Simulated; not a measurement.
**BiOCl (P4/nmm): band gap by G0W0 on r2SCAN**

Aim: the quasiparticle gap of BiOCl (P4/nmm), starting from r2SCAN.

Program: an electronic-structure code. Level of theory: r2SCAN, then G0W0 on it, plane waves, PAW. Results are calculated unless marked as measured.

**Experimental background.**

- Gap 3.36 eV: optical gap from Kubelka-Munk/Tauc analysis; UV-vis diffuse reflectance; powder (solvothermal hierarchical microspheres made without additive) (“Hydrothermal Crystallization of Bismuth Oxychlorides (BiOCl) Using Different Shape Control Reagents”, 2021, pmc:8123882).

- Gap 3.44 eV: optical gap from Tauc plot; UV-vis diffuse reflectance; powder (hydrothermal powder) (“Synergistic Piezo-Photocatalysis of BiOCl/NaNbO3 Heterojunction Piezoelectric Composite for High-Efficient Organic Pollutant Degradation”, 2022, pmc:8839476).

This is a report of a sequence of runs, with most program output left out.

### 1. Starting point

The structure is tetragonal, space group P4/nmm (No. 129). Conventional cell: a = 3.886 Å, b = 3.886 Å, c = 7.349 Å, α = 90.00°, β = 90.00°, γ = 90.00°. Nearest to Bi lie 4 O at 2.31 Å and 4 Cl at 3.06 Å. Cl has 4 Bi at 3.06 Å nearest. Nearest to O lie 4 Bi at 2.31 Å. Farther neighbours and most contacts between anions are not listed.

The cell and positions come from the Crystallography Open Database and are kept as given unless a step says otherwise. Spin-orbit coupling is left out unless a step names it.

### 2. Bands along the symmetry lines

Levels along a band path, at the cheap level, show where the edges lie and whether the meshes to come will hold them.

This step: DFT, r2SCAN, plane waves, PAW; PAW set soft_1.

The input, input.yaml:

```yaml
crystal:
  lattice:
    - [3.88551, 0.0, 0.0]
    - [0.0, 3.88551, 0.0]
    - [0.0, 0.0, 7.3489]
  atoms:
    - { symbol: Bi, position: [0.5, 0.0, 0.32904] }
    - { symbol: Bi, position: [0.0, 0.5, 0.67096] }
    - { symbol: Cl, position: [0.0, 0.5, 0.1472] }
    - { symbol: Cl, position: [0.5, 0.0, 0.8528] }
    - { symbol: O, position: [0.0, 0.0, 0.5] }
    - { symbol: O, position: [0.5, 0.5, 0.5] }
kpoints:
  mp_grid: { grid: [6, 6, 4] }
  band_path:
    path:
      - [[0.0, 0.0, 0.0], [0.0, 0.5, 0.0], [0.5, 0.5, 0.0], [0.0, 0.0, 0.0], [0.0, 0.0, 0.5], [0.0, 0.5, 0.5], [0.5, 0.5, 0.5], [0.0, 0.0, 0.5]]
      - [[0.0, 0.5, 0.0], [0.0, 0.5, 0.5]]
      - [[0.5, 0.5, 0.0], [0.5, 0.5, 0.5]]
    npoints: 10
hamiltonian:
  xc: r2scan
  pseudopotentials: { kind: paw, paw: { folder: soft_1 } }
scf:
  occupations: { method: fermi_dirac, width: 0.02 }
  n_extra_bands: 6
output:
  eigenvalues: true
  write_density: true
  write_potential: true
  elf: true
  volumetric_format: npy
```

The run is started by

```bash
dft run input.yaml --threads 4 --pin off --max-ram 138240MiB --backend cuda --events-out ev --progress --plain --runs-dir out --devices 1 --max-vram 26GiB
```

Run time: 8.1 s. Hardware: 1 × NVIDIA H100 80GB HBM3 (shared by 3 runs) with 4 threads of AMD EPYC 7R13 (Zen 3), shared host; peak memory 1.1 GiB.

Numbers from this step:

```
filled bands         : 28
gap                  : 3.047 eV
valence top at       : k = (0.000, 0.400, 0.500)
conduction bottom at : Z
least direct gap     : 3.471 eV
```

The gap is indirect, with the least direct gap 0.42 eV higher.

Electronic bands along the path, in eV, zero at the top of the highest nominally filled band:

```
    point  band 25  band 26  band 27  band 28  band 29  band 30  band 31  band 32
        Γ    -1.15    -1.15    -1.02    -0.76     3.58     4.24     5.86     5.86
  halfway    -1.14    -0.63    -0.38    -0.35     4.86     5.18     5.32     5.54
        X    -1.01    -1.01    -0.09    -0.09     5.11     5.11     5.73     5.73
  halfway    -1.15    -1.15    -0.76    -0.76     5.06     5.06     5.97     5.97
        M    -0.80    -0.80    -0.75    -0.75     4.60     4.60     6.41     6.41
  halfway    -0.94    -0.73    -0.56    -0.41     4.45     5.56     5.75     6.05
        Γ    -1.15    -1.15    -1.02    -0.76     3.58     4.24     5.86     5.86
  halfway    -1.01    -1.01    -0.78    -0.55     3.30     3.89     5.87     5.87
        Z    -0.89    -0.89    -0.45    -0.42     3.05     3.52     5.88     5.88
  halfway    -0.93    -0.91    -0.63    -0.17     4.52     4.87     5.70     5.80
        R    -0.79    -0.79    -0.09    -0.09     4.92     4.92     5.82     5.82
  halfway    -1.02    -1.02    -0.72    -0.72     4.59     4.59     6.32     6.32
        A    -1.50    -1.50    -0.75    -0.75     4.98     4.98     6.62     6.62
  halfway    -1.03    -0.88    -0.63    -0.40     3.97     5.35     5.84     6.08
        Z    -0.89    -0.89    -0.45    -0.42     3.05     3.52     5.88     5.88
jump to X    -1.01    -1.01    -0.09    -0.09     5.11     5.11     5.73     5.73
  halfway    -0.89    -0.89    -0.10    -0.10     5.02     5.02     5.77     5.77
        R    -0.79    -0.79    -0.09    -0.09     4.92     4.92     5.82     5.82
jump to M    -0.80    -0.80    -0.75    -0.75     4.60     4.60     6.41     6.41
  halfway    -1.11    -1.11    -0.75    -0.75     4.78     4.78     6.52     6.52
        A    -1.50    -1.50    -0.75    -0.75     4.98     4.98     6.62     6.62
```

ELF in the ac plane at fractional y = 0.000, with atoms of Bi and Cl and O within 0.2 Å of it. It is the smooth field of the valence electrons, not physical close to the nuclei.

Values, 24 rows by 14 columns, each cell a mean:
```
0.01 0.04 0.23 0.55 0.77 0.86 0.89 0.89 0.88 0.84 0.73 0.46 0.13 0.03
0.02 0.08 0.42 0.72 0.84 0.87 0.84 0.81 0.85 0.87 0.82 0.65 0.28 0.06
0.03 0.13 0.53 0.79 0.86 0.79 0.55 0.39 0.62 0.83 0.85 0.74 0.39 0.09
0.03 0.14 0.53 0.79 0.86 0.76 0.43 0.24 0.53 0.82 0.85 0.74 0.39 0.09
0.03 0.10 0.43 0.74 0.85 0.83 0.70 0.61 0.74 0.85 0.84 0.67 0.29 0.07
0.03 0.05 0.24 0.57 0.78 0.85 0.84 0.83 0.85 0.84 0.74 0.47 0.15 0.04
0.04 0.04 0.08 0.25 0.53 0.74 0.80 0.81 0.79 0.69 0.45 0.18 0.05 0.04
0.18 0.14 0.07 0.06 0.16 0.36 0.50 0.55 0.48 0.29 0.12 0.06 0.09 0.15
0.55 0.47 0.28 0.10 0.05 0.07 0.12 0.15 0.11 0.06 0.05 0.14 0.35 0.50
0.79 0.76 0.63 0.37 0.12 0.03 0.03 0.03 0.03 0.05 0.17 0.45 0.70 0.77
0.70 0.77 0.77 0.58 0.24 0.06 0.04 0.04 0.04 0.10 0.34 0.66 0.79 0.75
0.37 0.64 0.80 0.65 0.28 0.12 0.14 0.16 0.13 0.14 0.38 0.72 0.78 0.56
0.55 0.72 0.80 0.56 0.24 0.22 0.31 0.34 0.29 0.20 0.30 0.66 0.81 0.68
0.80 0.80 0.66 0.34 0.26 0.35 0.36 0.35 0.37 0.32 0.24 0.42 0.74 0.80
0.68 0.60 0.36 0.24 0.33 0.31 0.22 0.19 0.24 0.34 0.31 0.25 0.44 0.63
0.28 0.21 0.18 0.31 0.39 0.24 0.17 0.31 0.16 0.30 0.40 0.26 0.17 0.23
0.07 0.07 0.18 0.38 0.46 0.28 0.14 0.18 0.16 0.35 0.46 0.33 0.13 0.07
0.03 0.05 0.17 0.39 0.51 0.43 0.30 0.24 0.32 0.47 0.49 0.33 0.11 0.04
0.02 0.03 0.11 0.31 0.47 0.52 0.50 0.48 0.51 0.52 0.44 0.24 0.07 0.03
0.02 0.03 0.05 0.16 0.34 0.47 0.51 0.51 0.50 0.44 0.29 0.12 0.04 0.03
0.02 0.02 0.02 0.05 0.11 0.21 0.26 0.28 0.25 0.18 0.09 0.04 0.02 0.02
0.02 0.01 0.02 0.02 0.03 0.05 0.06 0.07 0.06 0.04 0.03 0.02 0.01 0.02
0.01 0.01 0.02 0.04 0.12 0.24 0.32 0.35 0.31 0.20 0.09 0.03 0.01 0.01
0.01 0.01 0.05 0.20 0.46 0.67 0.75 0.77 0.74 0.61 0.39 0.14 0.03 0.01
```
Columns run along a (3.9 Å), rows up along c (7.3 Å). Atoms in or near the plane, at fractional coordinates: Bi at (0.50, 0.33), Cl at (0.50, 0.85), O at (0.00, 0.50).

Electrostatic potential energy in the ac plane at fractional y = 0.000, with atoms of Bi and Cl and O within 0.2 Å of it. With pseudopotentials it is smooth inside the atoms' cores, unlike the true potential.

Ten even steps from '0' (-44 eV) to '9' (15 eV), each cell a mean:
```
99999866789999
99998533368999
99996222237999
99996222237999
99997322248999
99998754579999
99999988899999
99999999999999
99999999999999
67999999999987
23799999999963
02589888889841
12688765678842
56886311247875
89874100015789
99862000003789
99863000014789
99875200025899
99987533467899
99998877788999
99999998999999
99999999999999
99999999999999
99999999999999
```
Columns run along a (3.9 Å; values clipped at the 3rd and 97th percentile), rows up along c (7.3 Å). Atoms in or near the plane, at fractional coordinates: Bi at (0.50, 0.33), Cl at (0.50, 0.85), O at (0.00, 0.50).

### 3. G0W0 on the 6×6×4 mesh

Now the one-shot GW correction: screening in the RPA, then the self-energy of the levels asked for. This step takes hard PAW files.

This step: G0W0 on r2SCAN, plane waves, PAW.

The input, input.yaml:

```yaml
crystal:
  lattice:
    - [3.88551, 0.0, 0.0]
    - [0.0, 3.88551, 0.0]
    - [0.0, 0.0, 7.3489]
  atoms:
    - { symbol: Bi, position: [0.5, 0.0, 0.32904] }
    - { symbol: Bi, position: [0.0, 0.5, 0.67096] }
    - { symbol: Cl, position: [0.0, 0.5, 0.1472] }
    - { symbol: Cl, position: [0.5, 0.0, 0.8528] }
    - { symbol: O, position: [0.0, 0.0, 0.5] }
    - { symbol: O, position: [0.5, 0.5, 0.5] }
kpoints:
  mp_grid: { grid: [6, 6, 4] }
hamiltonian:
  xc: r2scan
  pseudopotentials: { kind: paw, source: dft }
scf:
  occupations: { method: fixed }
gw:
  n_empty_bands: 1117
  ecut_chi: 270.0
  qp_bands: [v2, c2]
  qp_kpoints: band_edges
  screening: { model: contour_deformation }
```

Elapsed: 8.6 min, on 1 × NVIDIA H100 80GB HBM3 (shared by 3 runs) with 4 threads; peak memory 14 GiB.

Numbers from this step:

```yaml
bands_summed: 1153
rpa_eps_infinity_on_this_mesh_eigenvalues: 4.360, 5.457, 5.457
plane_waves_in_the_screening_matrix: 1131
q_points_in_the_mesh: 144
g0w0_gap_on_the_mesh: 3.933 eV
k_of_the_valence_top: 0, 0.3333, -0.5
k_of_the_conduction_bottom: 0, 0, -0.5
starting_gap_on_the_mesh: 3.098 eV
z_at_the_valence_top: 0.7731
z_at_the_conduction_bottom: 0.8269
least_direct_g0w0_gap_on_the_computed_points: 4.200 eV
```

The gap on the mesh goes from 3.10 eV to 3.93 eV, a correction of +0.84 eV. Between the two edge states, bare exchange in place of the xc potential would open the gap by 6.71 eV, and correlation takes back 5.88 eV. The start differs from the 3.05 eV found before because this mesh misses an edge (the files differ too).

Limits: finite bands, cutoff and mesh; no spin-orbit coupling. v1 is the top filled band, c1 the lowest empty one. The levels before and after the correction (eV, zero at the valence-band top of each column):

```
           conduction bottom  valence top
Kohn-Sham               3.10         0.00
     G0W0               3.93         0.00
```

```
                       level  occupation  energy (eV)
Kohn-Sham      (0 0 -0.5) v2           2       -0.398
Kohn-Sham      (0 0 -0.5) v1           2       -0.377
Kohn-Sham      (0 0 -0.5) c1           0        3.098
Kohn-Sham      (0 0 -0.5) c2           0        3.574
Kohn-Sham  (0 0.333 -0.5) v2           2       -0.542
Kohn-Sham  (0 0.333 -0.5) v1           2        0.000
Kohn-Sham  (0 0.333 -0.5) c1           0        5.195
Kohn-Sham  (0 0.333 -0.5) c2           0        5.239
     G0W0      (0 0 -0.5) v2           2       -0.688
     G0W0      (0 0 -0.5) v1           2       -0.267
     G0W0      (0 0 -0.5) c1           0        3.933
     G0W0      (0 0 -0.5) c2           0        4.362
     G0W0  (0 0.333 -0.5) v2           2       -0.586
     G0W0  (0 0.333 -0.5) v1           2        0.000
     G0W0  (0 0.333 -0.5) c1           0        6.107
     G0W0  (0 0.333 -0.5) c2           0        6.234
```

How the two edges are built up, in eV (the quasiparticle level is the starting level plus Σx plus Σc less Vxc):

```
 run               edge  start      Σx     Σc     Vxc     Z     QP
G0W0        valence top   8.50  -22.45   2.25  -19.52  0.77   7.82
G0W0  conduction bottom  11.60   -9.73  -3.63  -13.51  0.83  11.75
```

The mesh misses an edge: the r2SCAN gap is 3.10 eV on it and 3.05 eV over path and its own mesh together. Taking the shift of +0.84 eV as rigid gives 3.88 eV for the zone.

### 4. What spin-orbit coupling does to the gap

The many-body steps leave out spin-orbit coupling, so its effect is taken from a two-component run, with twice the bands.

This step: DFT, r2SCAN with spin-orbit coupling, plane waves, PAW; PAW set soft_1.

The input, input.yaml:

```yaml
crystal:
  lattice:
    - [3.88551, 0.0, 0.0]
    - [0.0, 3.88551, 0.0]
    - [0.0, 0.0, 7.3489]
  atoms:
    - { symbol: Bi, position: [0.5, 0.0, 0.32904] }
    - { symbol: Bi, position: [0.0, 0.5, 0.67096] }
    - { symbol: Cl, position: [0.0, 0.5, 0.1472] }
    - { symbol: Cl, position: [0.5, 0.0, 0.8528] }
    - { symbol: O, position: [0.0, 0.0, 0.5] }
    - { symbol: O, position: [0.5, 0.5, 0.5] }
kpoints:
  mp_grid: { grid: [6, 6, 4] }
  band_path:
    path:
      - [0.0, 0.0, 0.0]
      - [0.0, 0.5, 0.0]
      - [0.5, 0.5, 0.0]
      - [0.0, 0.0, 0.5]
      - [0.0, 0.5, 0.5]
      - [0.5, 0.5, 0.5]
      - [0.0, 0.4, 0.5]
    npoints: 1
hamiltonian:
  xc: r2scan
  pseudopotentials: { kind: paw_fr, paw: { folder: soft_1 } }
scf:
  occupations: { method: fixed }
  n_extra_bands: 12
magnetization:
  noncollinear: true
  spin_orbit: true
output:
  eigenvalues: true
  write_density: true
  write_potential: true
  elf: true
  volumetric_format: npy
```

Wall time 15 s (1 × NVIDIA H100 80GB HBM3 (shared by 3 runs) with 4 threads); peak memory 1.3 GiB.

Numbers from this step:

| Property | Result |
| --- | --- |
| gap | 2.706 eV |
| valence top at | k = (0.000, 0.400, 0.500) |
| conduction bottom at | Z |
| least direct gap | 3.124 eV |

The gap stands −0.34 eV against r2SCAN.

With spin-orbit coupling the r2SCAN gap goes from 3.047 eV to 2.706 eV, a change of −0.340 eV, read at the same corners and edge points and on the mesh. Added to the G0W0 gap, 3.882 eV (3.933 eV on the mesh, less 0.051 eV for edges off it), it gives 3.542 eV.

### 5. Summary of results

- r2SCAN gap: 3.05 eV, indirect
- G0W0 gap on the mesh: 3.93 eV, from k = (0.000, 0.333, -0.500) to k = (0.000, 0.000, -0.500)
- G0W0 gap over the zone (rigid shift): 3.88 eV
- with the spin-orbit change: 3.54 eV
- GW settings: 6×6×4 mesh, 1117 empty bands, screening to 270 eV, hard PAW files
- known limits: not at the basis limit

G0W0 changes the gap by +0.84 eV, from 3.10 eV to 3.93 eV on the mesh: the valence edge shifts by −0.68 eV and the conduction edge by +0.15 eV on the run's own scale. Z is 0.77 and 0.83 at the edges, as usual for well-defined quasiparticles. The GW step took 8.6 min, about 64 times the 8.1 s of the r2SCAN step. The run is at finite bands, cutoff and mesh; with a second rung (695 bands and 190 eV gave 3.86 eV, 1153 bands and 270 eV 3.93 eV), a line in one over the bands estimates the limit at 4.04 eV on this mesh. Against experiment, by G0W0@r2SCAN with the spin-orbit change: the gap of 3.54 eV lies +0.18 eV from the measured 3.36 eV (optical, 2021); the gap of 3.54 eV lies +0.10 eV from the measured 3.44 eV (optical, 2022). An exciton line or allowed optical edge lies below the quasiparticle gap by the binding energy; a forbidden edge can push the onset above it. The step to the limit would move the fundamental gap by +0.11 eV. The calculation has static nuclei and no excitons; a measured gap holds zero-point and thermal motion, which mostly lowers it.

[Paths, hosts, dates, memory and timing lines, banners, echoed tables and standing remarks are left out of the program output.]

[Logs are printed without paths, hosts, clocks, repeated set-up lines and the standing remarks that a program may print on its own settings, such as how far it seeks lower states.]

[Runs of the session that timed out or met a known fault of the program may be left out.]

[Cells called generated may have been cut or substituted from an entry of the Crystallography Open Database or the Materials Project.]

[Hosts, paths, dates, database ids (printed as entryN), source tags and the programs' standing remarks are cut or masked in the printed files.]
